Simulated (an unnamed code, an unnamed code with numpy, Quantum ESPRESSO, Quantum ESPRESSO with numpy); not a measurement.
# Quantum ESPRESSO and the unnamed code on the carriers of Rb2Te

How far can the band-edge numbers of Rb2Te be trusted? Compute them twice, with different programs.

Program: Quantum ESPRESSO 7.5 and the unnamed code. Level of theory: DFT LDA, scalar-relativistic, plane waves, GBRV ultrasoft pseudopotentials, in the first sound run; inputs show where later runs differ. Results are calculated unless marked as measured.

Most raw output is cut from this account.

### 1. Starting point

The structure is cubic, space group Fm-3m (No. 225). The conventional cell has a = 8.261 Å, b = 8.261 Å, c = 8.261 Å, α = 90.00°, β = 90.00°, γ = 90.00°. Rb has 4 Te at 3.58 Å nearest. Nearest to Te lie 8 Rb at 3.58 Å. Farther neighbours and most contacts between anions are not listed.

### 2. Ground state, Quantum ESPRESSO

The self-consistent density of the unstrained cell, on which its band runs build.

Contents of scf.in:

```
 &control
    calculation='scf',
    prefix='x',
    outdir='./tmp',
    pseudo_dir='./pseudo',
    tprnfor=.true.,
    tstress=.true.,
 /
 &system
    ibrav=0,
    nat=3,
    ntyp=2,
    ecutwfc=40.0,
    ecutrho=240.0,
    occupations='fixed',
    nbnd=14,
 /
 &electrons
    conv_thr=1.0d-12,
    mixing_beta=0.7,
    electron_maxstep=100,
 /
ATOMIC_SPECIES
 Rb     85.4678  Rb.upf
 Te    127.6000  Te.upf
CELL_PARAMETERS angstrom
     0.000000000    4.130512711    4.130512711
     4.130512711    0.000000000    4.130512711
     4.130512711    4.130512711    0.000000000
ATOMIC_POSITIONS crystal
 Rb     0.250000000   0.250000000   0.250000000
 Rb     0.750000000   0.750000000   0.750000000
 Te     0.000000000   0.000000000   0.000000000
K_POINTS automatic
 6 6 6 0 0 0
```

Started as:

```bash
$ OMP_NUM_THREADS=1 mpirun -n 4 pw.x -nk 4 -in scf.in > scf.out
```

Numbers from this step:

| Item | Value |
| --- | --- |
| free energy | -1813.5293 eV |
| energy per atom | -604.5098 eV |
| volume per atom | 46.98 Å³ |
| pressure | 0 GPa |
| gap on the ground-state mesh | 1.808 eV |

At this level the gap is 1.81 eV on the k-mesh of the self-consistent run, which can miss the band edges.

### 3. Bands over the whole zone, Quantum ESPRESSO

A mesh of 12×12×12 points at fixed density shows where the extrema lie and feeds the interpolation.

nscf.in, as its differences from scf.in of step 2:

```diff
@@ -1,3 +1,4 @@
  &control
-    calculation='scf',
+  verbosity = 'high'
+    calculation='nscf',
     prefix='x',
@@ -5,6 +6,5 @@
     pseudo_dir='./pseudo',
-    tprnfor=.true.,
-    tstress=.true.,
  /
  &system
+  nbnd = 21
     ibrav=0,
@@ -15,5 +15,6 @@
     occupations='fixed',
-    nbnd=14,
  /
  &electrons
+  diago_full_acc = .true.
+  diago_thr_init = 1.0d-9
     conv_thr=1.0d-12,
@@ -34,2 +35,2 @@
 K_POINTS automatic
- 6 6 6 0 0 0
+ 12 12 12 0 0 0
```

Started as:

```bash
$ OMP_NUM_THREADS=1 mpirun -n 4 pw.x -nk 4 -in nscf.in > nscf.out
```

Numbers from this step:

| Item | Value |
| --- | --- |
| gap on the band mesh | 1.808 eV |

### 4. Effective masses, Quantum ESPRESSO

Central differences along 13 directions give the curvature at each extremum. Two step lengths are used, which the caption names.

bands.in, as its differences from nscf.in of step 3:

```diff
@@ -2,3 +2,3 @@
   verbosity = 'high'
-    calculation='nscf',
+    calculation='bands',
     prefix='x',
@@ -34,3 +34,12 @@
  Te     0.000000000   0.000000000   0.000000000
-K_POINTS automatic
- 12 12 12 0 0 0
+K_POINTS crystal
+ 159
+   0.000000000  0.000000000  0.000000000 1
+   0.000000000  0.005259132  0.005259132 1
+   0.005259132  0.000000000  0.005259132 1
+   0.005259132  0.005259132  0.000000000 1
+   0.003718768  0.003718768  0.007437536 1
+  -0.003718768  0.003718768  0.000000000 1
+   0.003718768  0.007437536  0.003718768 1
+  -0.003718768  0.000000000  0.003718768 1
+      [... 151 more points cut here ...]
```

Started as:

```bash
$ OMP_NUM_THREADS=1 mpirun -n 4 pw.x -nk 4 -in bands.in > bands.out
```

This step gave:

```
gap                             : 1.808 eV
least direct gap at the extrema : 2.128 eV
```

Principal masses from central differences at 0.008 and 0.03 1/Å; none where several bands meet, where no mass tensor could be fitted or where the gap at the point is too small for a parabola; 0.04 and 0.08 1/Å away from Γ, extrapolated to zero step, since the plane-wave count jumps with k. Band extrema:

```csv
band,point,k1,k2,k3,valleys in the zone,degeneracy,E - E_VBM (eV),direct gap there (eV),m1 (m_e),m2 (m_e),m3 (m_e),DOS mass of one valley (m_e),conductivity mass (m_e),non-parabolicity (1/eV)
conduction,Γ,0,0,0,1,1,1.808,2.128,0.277,0.277,0.277,0.277,0.277,-
conduction,X,0,-0.5,-0.5,3,1,2.792,2.792,0.621,1.54,1.54,1.14,1.03,-
valence,X,0,-0.5,-0.5,3,2,0,2.792,-,-,-,-,-,-
```

Cartesian directions of the cell. Directional masses, by row:

```csv
band,point,branch from the edge,offset from the edge (eV),m along 100 (m_e),m along 010 (m_e),m along 001 (m_e),m along 110 (m_e),m along 101 (m_e),m along 011 (m_e),m along 111 (m_e)
conduction,Γ,1,0,0.277,0.277,0.277,0.277,0.277,0.277,0.277
conduction,X,1,0,0.621,1.54,1.54,0.885,0.885,1.54,1.03
valence,X,1,0,2.93,22.8,22.8,5.19,5.19,7.64,4.97
valence,X,2,0,2.93,0.832,0.832,1.3,1.3,0.897,1.17
```

The refined gap is 1.808 eV, within a few meV of the value on the ground-state mesh. Spin–orbit coupling is left out, and with these heavy atoms it can move the edges and change the masses.

### 5. Transport from the interpolated bands, Quantum ESPRESSO

The bands are interpolated by star functions and summed on a fine mesh. With rigid bands and one relaxation time τ, the Seebeck coefficient is free of τ and the conductivities scale with it.

This step: DFT LDA, scalar-relativistic, plane waves, GBRV ultrasoft pseudopotentials (Quantum ESPRESSO with numpy post-processing).

Numbers from this step:

- hole density-of-states mass at 300 K: 16.9 m_e, all valleys
- electron density-of-states mass at 300 K: 0.279 m_e, all valleys; rough where light
- gap used: 1.808 eV

Mean of the diagonal. Table of Seebeck coefficient by n-type doping:

```csv
n-type doping (cm^-3),300 K (μV/K),600 K (μV/K),900 K (μV/K)
1.0e17,-527,-619,-673
1.0e18,-330,-421,-475
3.0e18,-240,-328,-382
1.0e19,-149,-230,-281
3.0e19,-85.3,-148,-194
1.0e20,-40.5,-79,-112
3.0e20,-20.5,-40.9,-61.7
1.0e21,-15.2,-32,-
```

Mean of the diagonal. The Seebeck coefficient by p-type doping:

```csv
p-type doping (cm^-3),300 K (μV/K),600 K (μV/K),900 K (μV/K)
1.0e17,1014,1069,1043
1.0e18,816,870,894
3.0e18,721,776,800
1.0e19,617,672,696
3.0e19,523,577,602
1.0e20,419,473,498
3.0e20,324,379,403
1.0e21,221,275,299
```

Settings: bands on 12×12×12 points, 491 star functions (5 a point), sums on 77×77×77; no shift of the gap.

### 6. Deformation potentials, Quantum ESPRESSO

Levels of different cells share no zero. Differences between bands need none; single edges are taken against the potential at the nuclei and a deep semicore band.

This step gave:

| Property | Result |
| --- | --- |
| bulk modulus | 15.2 GPa |
| conduction volume potential | -0.288 eV, from the deepest semicore band |
| valence volume potential | 1.187 eV, from the deepest semicore band |
| C11 | 23.4 GPa |
| C12 | 11 GPa |
| C44 | 5.6 GPa |
| effective acoustic potentials | 0.29 eV, electrons, as the scattering model takes them: the volume part, with a shear part where a uniaxial potential or b and d were obtained; below cubic symmetry the r.m.s. over the strain directions that were run, each counted once |
| volume deformation potential of the gap | -1.475 eV, dE_gap/dlnV |
| pressure coefficient of the gap | 97 meV/GPa |

Central differences at +-0.01; hydro per unit volume strain; trig: xy = yz = xz; mean over a degenerate set; potential at the nuclei: smooth potential under a Gaussian of 0.2 Å, mean over atoms; neither reference gives absolute potentials. Deformation, by row:

```csv
strain,band,point,kx (Å⁻¹),ky (Å⁻¹),kz (Å⁻¹),"dE/d(strain), from the electrostatic potential at the nuclei (eV)",the same from the deepest semicore band (eV),lowest branch less the mean (eV),highest branch less the mean (eV)
hydro,conduction,Γ,0,0,0,-0.339,-0.288,-,-
hydro,valence,X,-0.761,0,0,1.136,1.187,0,0
zz,conduction,Γ,0,0,0,-0.339,-0.289,-,-
zz,valence,X,-0.761,0,0,0.754,0.805,-0.366,0.366
zz,valence,X,0,0,-0.761,1.904,1.954,0,0
trig,conduction,Γ,0,0,0,-0.01,-0.014,-,-
trig,valence,X,-0.761,0,0,-0.004,-0.008,-1.548,1.548
```

One per cent more volume, by uniform scaling, moves the gap of 1.81 eV by -15 meV.

### 7. Zone-centre phonons and dielectric response, Quantum ESPRESSO

Polar scattering is set by the two dielectric constants and the longitudinal optical modes, which linear response at the zone centre gives.

This step: DFT LDA, scalar-relativistic, plane waves, GBRV ultrasoft pseudopotentials (Quantum ESPRESSO 7.5).

Contents of ph.in:

```
phonons
 &inputph
    prefix='x',
    outdir='./tmp',
    fildyn='g.dyn',
    tr2_ph=1.0d-16,
    epsil=.true.,
 /
0.000000000 0.000000000 0.000000000
```

scf.in is that of step 2.

Started as:

```bash
$ OMP_NUM_THREADS=1 mpirun -n 4 ph.x -nk 4 -in ph.in > ph.out
```

ε∞:

```
3.62 0.00 0.00
0.00 3.62 0.00
0.00 0.00 3.62
```

Born charge (rows field, columns displacement), before the sum rule (e), principal values of the symmetric part by kind of site:

```csv
atom,atoms with these values,low,middle,high,mean
Rb1,2,0.94,0.94,0.94,0.94
Te3,1,-1.88,-1.88,-1.88,-1.88
```

In full for Rb1:

```
0.94 0.00 0.00
0.00 0.94 0.00
0.00 0.00 0.94
```

Normalised displacements of the dynamical-matrix file; no sum rule. Modes at Γ, with each element's share of the kinetic energy (negative means imaginary):

```csv
mode,frequency (cm⁻¹),symmetry,Rb %,Te %
1,-6.1,T_1u G_15 G_4- I,57,43
2,-6.1,T_1u G_15 G_4- I,57,43
3,-6.1,T_1u G_15 G_4- I,57,43
4,75.8,T_2g G_25' G_5+ R,100,0
5,75.8,T_2g G_25' G_5+ R,100,0
6,75.8,T_2g G_25' G_5+ R,100,0
7,90.9,T_1u G_15 G_4- I,43,57
8,90.9,T_1u G_15 G_4- I,43,57
9,90.9,T_1u G_15 G_4- I,43,57
```

Displacements in mode 6 (75.8 cm⁻¹), the largest set to 1:
```
Rb1  1.00  0.81 -0.36
Rb2 -1.00 -0.81  0.36
Te3  0.00  0.00  0.00
```

Displacements in mode 7 (90.9 cm⁻¹), the largest set to 1:
```
Rb1 -0.02  0.03 -0.74
Rb2 -0.02  0.03 -0.74
Te3  0.03 -0.04  1.00
```

The ε∞ is isotropic, 3.62. Mean Born charge (rows field, columns displacement), before the sum rule: Rb1 0.94, Te3 -1.88 e.

### 8. Modes, infrared intensities and the static constant, Quantum ESPRESSO

The dynamical matrix is diagonalised with the sum rule, and the modes' dipoles give the ionic part of the static constant.

Contents of dynmat.in:

```
 &input
    fildyn='g.dyn',
    asr='simple',
    fileig='dynmat.eig',
    lperm=.true.,
 /
```

Started as:

```bash
$ dynmat.x -in dynmat.in > dynmat.out
```

Unit eigenvectors of the mass-weighted matrix after the sum rule; no LO-TO term. Modes at Γ, with each element's share of the kinetic energy:

```csv
mode,frequency (cm⁻¹),symmetry,Rb %,Te %
1,0.0,T_1u G_15 G_4- I,57,43
2,0.0,T_1u G_15 G_4- I,57,43
3,0.0,T_1u G_15 G_4- I,57,43
4,76.1,T_2g G_25' G_5+ R,100,0
5,76.1,T_2g G_25' G_5+ R,100,0
6,76.1,T_2g G_25' G_5+ R,100,0
7,91.0,T_1u G_15 G_4- I,43,57
8,91.0,T_1u G_15 G_4- I,43,57
9,91.0,T_1u G_15 G_4- I,43,57
```

Each mode apart, no LO-TO term. Infrared lines, with heights relative to the strongest:

```csv
position (cm⁻¹),lines merged,label,"IR intensity, relative"
76,3,T_2g G_25' G_5+ R,0.0
91,3,T_1u G_15 G_4- I,100
```

ε₀ (ions relaxed, fixed cell):

```
5.67 0.00 0.00
0.00 5.67 0.00
0.00 0.00 5.67
```

The highest mode in this list at Γ, 91.0 cm⁻¹, has its largest share on Te (57 % of the kinetic energy). The strongest infrared line lies at 91 cm⁻¹ (T_1u G_15 G_4- I).

### 9. Bands over the whole zone, the unnamed code

This step: DFT LDA, scalar-relativistic, plane waves, PAW (unnamed code).

Contents of input.yaml:

```yaml
crystal:
  lattice:
    - [0.0, 4.130512711, 4.130512711]
    - [4.130512711, 0.0, 4.130512711]
    - [4.130512711, 4.130512711, 0.0]
  atoms:
    - { symbol: Rb, position: [0.25, 0.25, 0.25] }
    - { symbol: Rb, position: [0.75, 0.75, 0.75] }
    - { symbol: Te, position: [0.0, 0.0, 0.0] }
kpoints:
  mp_grid: { grid: [6, 6, 6] }
  band_path:
    path:
      - [[0.0, 0.0, 0.0], [0.5, 0.0, 0.5], [0.625, 0.25, 0.625]]
      - [[0.375, 0.375, 0.75], [0.0, 0.0, 0.0], [0.5, 0.5, 0.5], [0.5, 0.25, 0.75], [0.5, 0.0, 0.5]]
    npoints: 8
hamiltonian:
  xc: lda
scf:
  occupations: { method: gaussian, width: 0.01 }
  n_extra_bands: 9
output:
  eigenvalues: true
  boltztrap: { nscf_kmesh: [12, 12, 12] }
checkpoint:
  read: start.run
  write: ck
  compress: false
  write_wavefunctions: false
  write_every: 100000
```

Started as:

```bash
$ dft run input.yaml --threads 4 --pin off --max-ram 9216MiB --backend cpu --events-out ev --progress --plain --runs-dir out
```

The job ended after 2.9 s (4 threads; peak memory 0.41 GiB; 11 s of CPU time).

Numbers from this step:

- free energy: -13171.7671 eV
- energy per atom: -4390.5890 eV
- gap on the ground-state mesh: 1.809 eV
- direct gap on the ground-state mesh: 2.129 eV

Electronic bands along the path, in eV, zero at the Fermi level of the run; v1 is the highest filled band, c1 the lowest empty one:

```csv
point,v3,v2,v1,c1,c2,c3,c4
Γ,-1.22,-1.22,-1.22,0.90,3.31,3.31,5.59
halfway,-1.66,-1.06,-1.06,2.24,3.00,3.71,4.17
X,-1.84,-0.90,-0.90,1.90,2.99,4.33,4.98
halfway,-1.78,-0.98,-0.91,1.94,3.08,4.38,4.72
U,-1.61,-1.15,-0.94,2.08,3.29,4.38,4.50
jump to K,-1.61,-1.15,-0.94,2.08,3.29,4.38,4.50
halfway,-1.53,-1.14,-1.11,2.31,3.32,3.48,4.62
Γ,-1.22,-1.22,-1.22,0.90,3.31,3.31,5.59
halfway,-1.51,-1.13,-1.13,1.96,3.46,3.46,4.44
L,-1.60,-1.04,-1.04,2.96,3.13,3.73,3.73
halfway,-1.50,-1.23,-0.98,2.42,3.40,3.96,4.00
W,-1.40,-1.40,-0.91,2.06,3.66,3.66,4.52
halfway,-1.72,-1.06,-0.91,1.98,3.17,4.25,4.74
X,-1.84,-0.90,-0.90,1.90,2.99,4.33,4.98
```

The path shows an indirect gap of 1.81 eV (valence top at X, conduction bottom at Γ). The least direct gap is 2.13 eV.

### 10. Effective masses, the unnamed code

input.yaml, the sections that differ from step 9:

```yaml
kpoints:
  mp_grid: { grid: [6, 6, 6] }
output:
  eigenvalues: true
  eigenstates:
    kpoints:
      - [0.0, 0.0, 0.0]
      - [0.0, 0.005259132, 0.005259132]
      - [0.005259132, 0.0, 0.005259132]
      - [0.005259132, 0.005259132, 0.0]
      - [0.003718768, 0.003718768, 0.007437536]
      - [-0.003718768, 0.003718768, 0.0]
      - [0.003718768, 0.007437536, 0.003718768]
      - [-0.003718768, 0.0, 0.003718768]
      [... 151 more points cut here ...]
# crystal, hamiltonian, scf, checkpoint: as in step 9
```

Elapsed: 4.2 s, on 4 threads; peak memory 0.53 GiB.

Numbers from this step:

```
gap                             : 1.809 eV
least direct gap at the extrema : 2.129 eV
```

Principal masses from central differences at 0.008 and 0.03 1/Å; none where several bands meet, where no mass tensor could be fitted or where the gap at the point is too small for a parabola. Band extrema:

```csv
band,point,k1,k2,k3,valleys in the zone,degeneracy,E - E_VBM (eV),direct gap there (eV),m1 (m_e),m2 (m_e),m3 (m_e),DOS mass of one valley (m_e),conductivity mass (m_e),non-parabolicity (1/eV)
conduction,Γ,0,0,0,1,1,1.809,2.129,0.277,0.277,0.277,0.277,0.277,-
conduction,X,0,-0.5,-0.5,3,1,2.805,2.805,0.622,1.58,1.58,1.16,1.04,-
valence,X,0,-0.5,-0.5,3,2,0,2.805,-,-,-,-,-,-
```

Cartesian directions of the cell. Directional masses, by row:

```csv
band,point,branch from the edge,offset from the edge (eV),m along 100 (m_e),m along 010 (m_e),m along 001 (m_e),m along 110 (m_e),m along 101 (m_e),m along 011 (m_e),m along 111 (m_e)
conduction,Γ,1,0,0.277,0.277,0.277,0.277,0.277,0.277,0.277
conduction,X,1,0,0.622,1.58,1.58,0.892,0.892,1.57,1.04
valence,X,1,0,2.94,23,23,5.2,5.2,7.65,4.99
valence,X,2,0,2.94,0.836,0.836,1.3,1.3,0.902,1.17
```

The refined gap is 1.809 eV, within a few meV of the value on the ground-state mesh. Spin–orbit coupling is left out, and with these heavy atoms it can move the edges and change the masses.

### 11. Transport from the interpolated bands, the unnamed code

This step: DFT LDA, scalar-relativistic, plane waves, PAW (unnamed code with numpy post-processing).

Numbers from this step:

```
electron density-of-states mass at 300 K : 0.28 m_e, all valleys; rough where light
gap used                                 : 1.809 eV
```

Mean of the diagonal. The Seebeck coefficient by n-type doping:

```csv
n-type doping (cm^-3),300 K (μV/K),600 K (μV/K),900 K (μV/K)
1.0e17,-527,-619,-673
1.0e18,-330,-422,-476
3.0e18,-240,-328,-382
1.0e19,-150,-230,-281
3.0e19,-85.1,-148,-194
1.0e20,-40.8,-79,-112
3.0e20,-20.7,-41.1,-61.7
1.0e21,-14.1,-30.9,-
```

Mean of the diagonal. The Seebeck coefficient by p-type doping:

```csv
p-type doping (cm^-3),300 K (μV/K),600 K (μV/K),900 K (μV/K)
1.0e17,1014,1069,1044
1.0e18,816,870,894
3.0e18,721,776,800
1.0e19,618,672,696
3.0e19,523,577,602
1.0e20,419,474,498
3.0e20,324,379,403
1.0e21,221,275,299
```

Settings: bands on 12×12×12 points, 491 star functions (5 a point), sums on 77×77×77; no shift of the gap.

The thermal density-of-states mass of electrons, 0.28 mₑ, agrees with 0.28 mₑ from the curvature and the valley count.

### 12. Deformation potentials, the unnamed code

Numbers from this step:

```
conduction volume potential             : -1.497 eV, from the deepest semicore band
valence volume potential                : -0.017 eV, from the deepest semicore band
C44                                     : 5.7 GPa
effective acoustic potentials           : 1.5 eV, electrons, as the scattering model takes them: the volume part, with a shear part where a uniaxial potential or b and d were obtained; below cubic symmetry the r.m.s. over the strain directions that were run, each counted once
volume deformation potential of the gap : -1.48 eV, dE_gap/dlnV
pressure coefficient of the gap         : 97.6 meV/GPa
```

Central differences at +-0.005; hydro per unit volume strain; trig: xy = yz = xz; mean over a degenerate set; potential at the nuclei: smooth potential under a Gaussian of 0.2 Å, mean over atoms; neither reference gives absolute potentials. Deformation, by row:

```csv
strain,band,point,kx (Å⁻¹),ky (Å⁻¹),kz (Å⁻¹),"dE/d(strain), from the electrostatic potential at the nuclei (eV)",the same from the deepest semicore band (eV),lowest branch less the mean (eV),highest branch less the mean (eV)
hydro,conduction,Γ,0,0,0,-0.484,-1.497,-,-
hydro,valence,X,-0.761,0,0,0.996,-0.017,0,0
zz,conduction,Γ,0,0,0,-0.483,-1.518,-,-
zz,valence,X,-0.761,0,0,0.62,-0.414,-0.358,0.358
zz,valence,X,0,0,-0.761,1.761,0.726,0,0
trig,conduction,Γ,0,0,0,-0.001,0.018,-,-
trig,valence,X,-0.761,0,0,0.001,0.019,-1.546,1.546
```

One per cent more volume, by uniform scaling, moves the gap of 1.81 eV by -15 meV.

### 13. Zone-centre phonons and dielectric response, the unnamed code

Phonons follow from the second derivative of the energy, found here by linear response.

This step: DFT LDA, scalar-relativistic, plane waves, PAW (unnamed code).

input.yaml, the sections that differ from step 10:

```yaml
scf:
  occupations: { method: fixed }
output:
  eigenvalues: true
phonons:
  method: dfpt
  dielectric: true
  rigid_motions: translations
# crystal, kpoints, hamiltonian: as in step 10
# checkpoint: removed
```

Run time: 24 s. Hardware: 4 threads; peak memory 0.86 GiB.

This step gave:

* VBM k: 0, -0.5, -0.5
* CBM k: 0, 0, 0
* point group: m-3m

ε∞:

```
3.63 0.00 0.00
0.00 3.63 0.00
0.00 0.00 3.63
```

ε₀ (ions relaxed, fixed cell):

```
5.68 0.00 0.00
0.00 5.68 0.00
0.00 0.00 5.68
```

Born charge (rows field, columns displacement) (e), principal values of the symmetric part by kind of site:

```csv
atom,atoms with these values,low,middle,high,mean
Rb1,2,0.94,0.94,0.94,0.94
Te3,1,-1.88,-1.88,-1.88,-1.88
```

In full for Rb1:

```
0.94 0.00 0.00
0.00 0.94 0.00
0.00 0.00 0.94
```

The ions raise the dielectric constant from 3.63 to 5.68, as means over the axes. At Γ itself the modes leave out the LO-TO term; with it the longitudinal polar modes lie above their transverse partners.

### 14. Outcome

```yaml
gap: 1.81 (Quantum ESPRESSO), 1.81 (unnamed code) eV
electron_conductivity_mass: 0.277 (Quantum ESPRESSO), 0.277 (unnamed code) mₑ
seebeck_n_type_1e19_cm_minus3_300_k: -149 (Quantum ESPRESSO), -150 (unnamed code) µV/K
seebeck_p_type_1e19_cm_minus3_300_k: 617 (Quantum ESPRESSO), 618 (unnamed code) µV/K
volume_deformation_potential_of_the_gap: -1.48 (Quantum ESPRESSO), -1.48 (unnamed code) eV
pressure_coefficient_of_the_gap: 97 (Quantum ESPRESSO), 97.6 (unnamed code) meV/GPa
bulk_modulus: 15.2 (Quantum ESPRESSO), 15.2 (unnamed code) GPa
c44: 5.6 (Quantum ESPRESSO), 5.7 (unnamed code) GPa
eps_infinity: 3.62 (Quantum ESPRESSO), 3.63 (unnamed code)
static_dielectric_constant: 5.67 (Quantum ESPRESSO), 5.68 (unnamed code)
```

The gaps differ by 1 meV. Among the quantities of the table that exceed 0.2 in their units, and the masses, the largest relative difference is in the C44 (1.8 %), and the median over these 10 is 0.2 %. The programs use different potentials, which explains part of the differences. Potentials of a single edge depend on each program's reference level, so only differences of edges are ranked here. The runs shown took, of CPU time, 1.9 min in the unnamed code, on shared hosts. The structure was relaxed in Quantum ESPRESSO beforehand. The strained runs behind the potentials are not shown. Semilocal functionals usually give gaps that are too small, and light masses that are too light along with them. Spin–orbit coupling is left out, which can shift and split bands of the heavier elements.

[Launcher and loader lines and one remark on files are left out of these logs.]

[Logs are printed without paths, hosts, clocks, repeated set-up lines and the standing remarks that a program may print on its own settings, such as how far it seeks lower states.]

[Hosts, paths, dates, database ids (printed as entryN), source tags and the programs' standing remarks are cut or masked in the printed files.]
